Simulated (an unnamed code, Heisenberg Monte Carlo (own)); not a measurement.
# NiS in P6_3/mmc, not its usual structure: the spin model worked by hand

The couplings of NiS in P6_3/mmc, not its usual structure come from one DFT run. What ordering temperature do they give in mean field, and can the program's values be reproduced by hand?

Program: the unnamed code. Level of theory: LDA with U = 4.8 eV on Ni d; plane-wave spin-polarised DFT, collinear, default PAW files, exchange couplings from one run's states. Results are calculated unless marked as measured.

The database entry behind the starting cell differs from later determinations by our own check (about 0.4 % short), so it need not match the best structure at ambient conditions.

In doubt: warnings of the run leave room for a lower electronic state (unnamed code), so energies may not be the lowest and differences between runs may mislead; couplings from runs with rigid moments are approximate, which bears on exchange couplings and what follows from them.

### 1. Starting point

Symmetry: P6_3/mmc, No. 194, hexagonal system. The conventional cell has a = 3.425 Å, b = 3.425 Å, c = 5.340 Å, α = 90.00°, β = 90.00°, γ = 120.00°. Nearest to Ni lie 6 S at 2.39 Å and 2 Ni at 2.67 Å. Nearest to S lie 6 Ni at 2.39 Å. Farther neighbours and most contacts between anions are not listed.

### 2. Given

input.yaml

```yaml
crystal:
  lattice:
    - [3.425, 0.0, 0.0]
    - [-1.7125, 2.966137008, 0.0]
    - [0.0, 0.0, 5.34]
  atoms:
    - { symbol: Ni, position: [0.0, 0.0, 0.0], spin: 1.1 }
    - { symbol: Ni, position: [0.0, 0.0, 0.5], spin: -1.1 }
    - { symbol: S, position: [0.3333333333, 0.6666666667, 0.25] }
    - { symbol: S, position: [0.6666666667, 0.3333333333, 0.75] }
magnetization:
  spin_polarized: true
kpoints:
  mp_grid: { grid: [10, 10, 6] }
  band_path:
    path:
      - [0.0, 0.0, 0.0]
      - [0.5, 0.0, 0.0]
      - [0.3333333333, 0.3333333333, 0.0]
      - [0.0, 0.0, 0.0]
      - [0.0, 0.0, 0.5]
      - [0.5, 0.0, 0.5]
      - [0.3333333333, 0.3333333333, 0.5]
    npoints: 11
hamiltonian:
  xc: lda
  hubbard:
    sites: [{ species: Ni, l: d, u_eff: 4.8, starting_ns: occupation_matrices }]
scf:
  occupations: { method: fermi_dirac, width: 0.1 }
  lower_state_search: "off"
output:
  write_bands: true
  eigenstates:
    nscf_kmesh: { grid: [10, 10, 6] }
    top_band: c36
    exchange_couplings: { magnetic: [{ species: Ni }] }
checkpoint:
  read: ground.run
```

The run is started by

```
$ dft run input.yaml --threads 2 --pin off --max-ram 5120MiB --backend cpu --events-out ev --progress --plain --runs-dir out
```

Numbers of over 12 decimals in the logs are rounded to 6 here.

Log:

```text
[...]
k-point 1 ↑: bands = [... 20 lower, 10.0761, 11.4505, 11.6593, 11.6593, 14.0941, 14.0941, 16.5821, 17.3807, ... 3 higher]
  k-point 2 ↑: bands = [... 20 lower, 9.7907, 10.4576, 12.1741, 12.1741, 13.9388, 13.9388, 17.1911, 18.0668, ... 3 higher]
  k-point 171 ↓: bands = [... 20 lower, 9.4485, 9.7638, 10.3203, 11.1180, 13.0704, 13.6475, 16.4231, 18.8692, ... 3 higher]
Occupation matrices written to <dir>
[key lines of the parts left out:]
SCF converged after 21 iterations
Magnetization: -0.0000 μB (24.0000 up, 24.0000 down)
Free energy (F): -13283.380119 eV
Fermi energy:    12.526568 eV
```

The job ended after 23 min (2 threads of Arm Neoverse V1, shared host; peak memory 1.4 GiB).

This run about the antiferromagnetic state, at constrained moments, gave the couplings below. The convention is E = −Σ J_ij e_i·e_j over ordered pairs of unit vectors, so every pair counts twice and J > 0 favours parallel moments. The Ni atoms that carry the moments see the same couplings, so one of them stands for all; s is +1 for neighbours whose moment is parallel in this state and −1 for opposed ones.

| distance (Å) | neighbours z | s | J (meV) |
| --- | --- | --- | --- |
| 2.67 | 2 | -1 | -6.83 |
| 3.42 | 6 | +1 | 2.14 |
| 4.34 | 12 | -1 | -5.71 |
| 5.34 | 2 | +1 | -0.245 |
| 5.93 | 6 | +1 | -0.101 |
| 6.34 | 12 | +1 | 0.482 |
| 6.51 | 12 | -1 | -0.025 |
| 6.85 | 6 | +1 | -0.348 |
| 7.35 | 12 | -1 | -0.0436 |
| 7.98 | 6 | +1 | 0.559 |
| 7.98 | 6 | +1 | -1.84 |
| 8.01 | 2 | -1 | -0.446 |
| 8.69 | 12 | +1 | 0.416 |

Shells beyond 8.69 Å are left out: from this cut on the running sum stays, over the next shells, within 2.5 % of the sum out to 10.5 Å, so closeness to the program's value is partly built in; the exercise shows the formula.

### 3. The molecular field

Replace the neighbours of one spin by their thermal mean, ⟨e_j⟩ = s_j m ẑ. Since each pair enters the energy twice, the spin feels E = −h e_z with h = 2 J₀ m and J₀ = Σ z s J. A classical unit vector in this field has m = L(h/k_BT), and the Langevin function starts as L(x) ≈ x/3. A solution with m ≠ 0 first appears where 2 J₀/(3 k_BT) = 1.

| distance (Å) | z × s × J | term (meV) | running J₀ (meV) | 2 J₀/3k_B (K) |
| --- | --- | --- | --- | --- |
| 2.67 | 2 × (-1) × (-6.83) | 13.7 | 13.7 | 106 |
| 3.42 | 6 × (+1) × (2.14) | 12.8 | 26.5 | 205 |
| 4.34 | 12 × (-1) × (-5.71) | 68.5 | 95.0 | 735 |
| 5.34 | 2 × (+1) × (-0.245) | -0.49 | 94.5 | 731 |
| 5.93 | 6 × (+1) × (-0.101) | -0.606 | 93.9 | 727 |
| 6.34 | 12 × (+1) × (0.482) | 5.78 | 99.7 | 771 |
| 6.51 | 12 × (-1) × (-0.025) | 0.300 | 100 | 774 |
| 6.85 | 6 × (+1) × (-0.348) | -2.09 | 97.9 | 758 |
| 7.35 | 12 × (-1) × (-0.0436) | 0.523 | 98.4 | 762 |
| 7.98 | 6 × (+1) × (0.559) | 3.35 | 102 | 788 |
| 7.98 | 6 × (+1) × (-1.84) | -11.0 | 90.8 | 702 |
| 8.01 | 2 × (-1) × (-0.446) | 0.892 | 91.6 | 709 |
| 8.69 | 12 × (+1) × (0.416) | 4.99 | 96.6 | 748 |

With k_B = 0.08617 meV/K: T = 2 × 96.64 / (3 × 0.08617) = 748 K. The program, summing all shells, gives 759 K.

### 4. A check against total energies

The energy of a collinear order is −Σ z s J a spin, with the signs s of that order. Summed by program over every pair out to 10.5 Å, against the free energies of self-consistent runs at a smearing of 0.1 eV (meV a magnetic atom, above «antiferro +−»; q in fractions of the reciprocal vectors of the smallest cell):

| typed order | from the couplings | self-consistent | largest moment (μB) |
| --- | --- | --- | --- |
| antiferro q=(0,1/2,0) +−+− | 89.8 | 111 | 1.07 |
| antiferro q=(0,1/2,0) +−−+ | 106 | 152 | 1.14 |

### 5. What came out

| Property | Result |
| --- | --- |
| J₀ from the table | 96.6 meV |
| mean-field temperature by hand | 748 K |
| mean-field temperature of the program | 759 K |

**Reading.** The table gives J₀ = 96.6 meV and a mean-field temperature of 748 K, 1.5 % from the program's value. Summed by distance, the neighbours at 4.34 Å support the order most, with 68.5 meV. The negative terms, 4 of 13, work against the order and lower J₀ by 14.2 meV together. The couplings miss the energies of the other orders by up to 30 %; leaving out the last 1 Å of pairs moves the sums by up to 0.638 meV. Fluctuations lower the estimate: 635 K by Tyablikov, 596 K by Monte Carlo (own code), smoothed heat-capacity peak and 660 K by its susceptibility peak, against 759 K in mean field.

What this leaves open: In sibling runs with other settings (the kind of rotation; 1 of 1 at rigid moments) this order has 761 K in mean field. This exercise is set only for crystals whose listed pairs give the program's mean-field value within 4 %, so that agreement is no test of the method. Temperatures are for classical spins of fixed length. The cell is a database entry; whether it is the phase that this substance takes at low temperature was not checked, so the results belong to this structure alone. The program's own search for lower states was off in the run that this rests on.

[Logs and program files are shortened in this print: banners, set-up blocks, solver, clock and traceback lines can be left out without a mark of their own.]

[Logs are printed without paths, hosts, clocks, repeated set-up lines and the standing remarks that a program may print on its own settings, such as how far it seeks lower states.]

[Hosts, paths, dates, database ids (printed as entryN), source tags and the programs' standing remarks are cut or masked in the printed files.]

[Where a cell is said to come from a database of computed structures, the database is the Materials Project.]
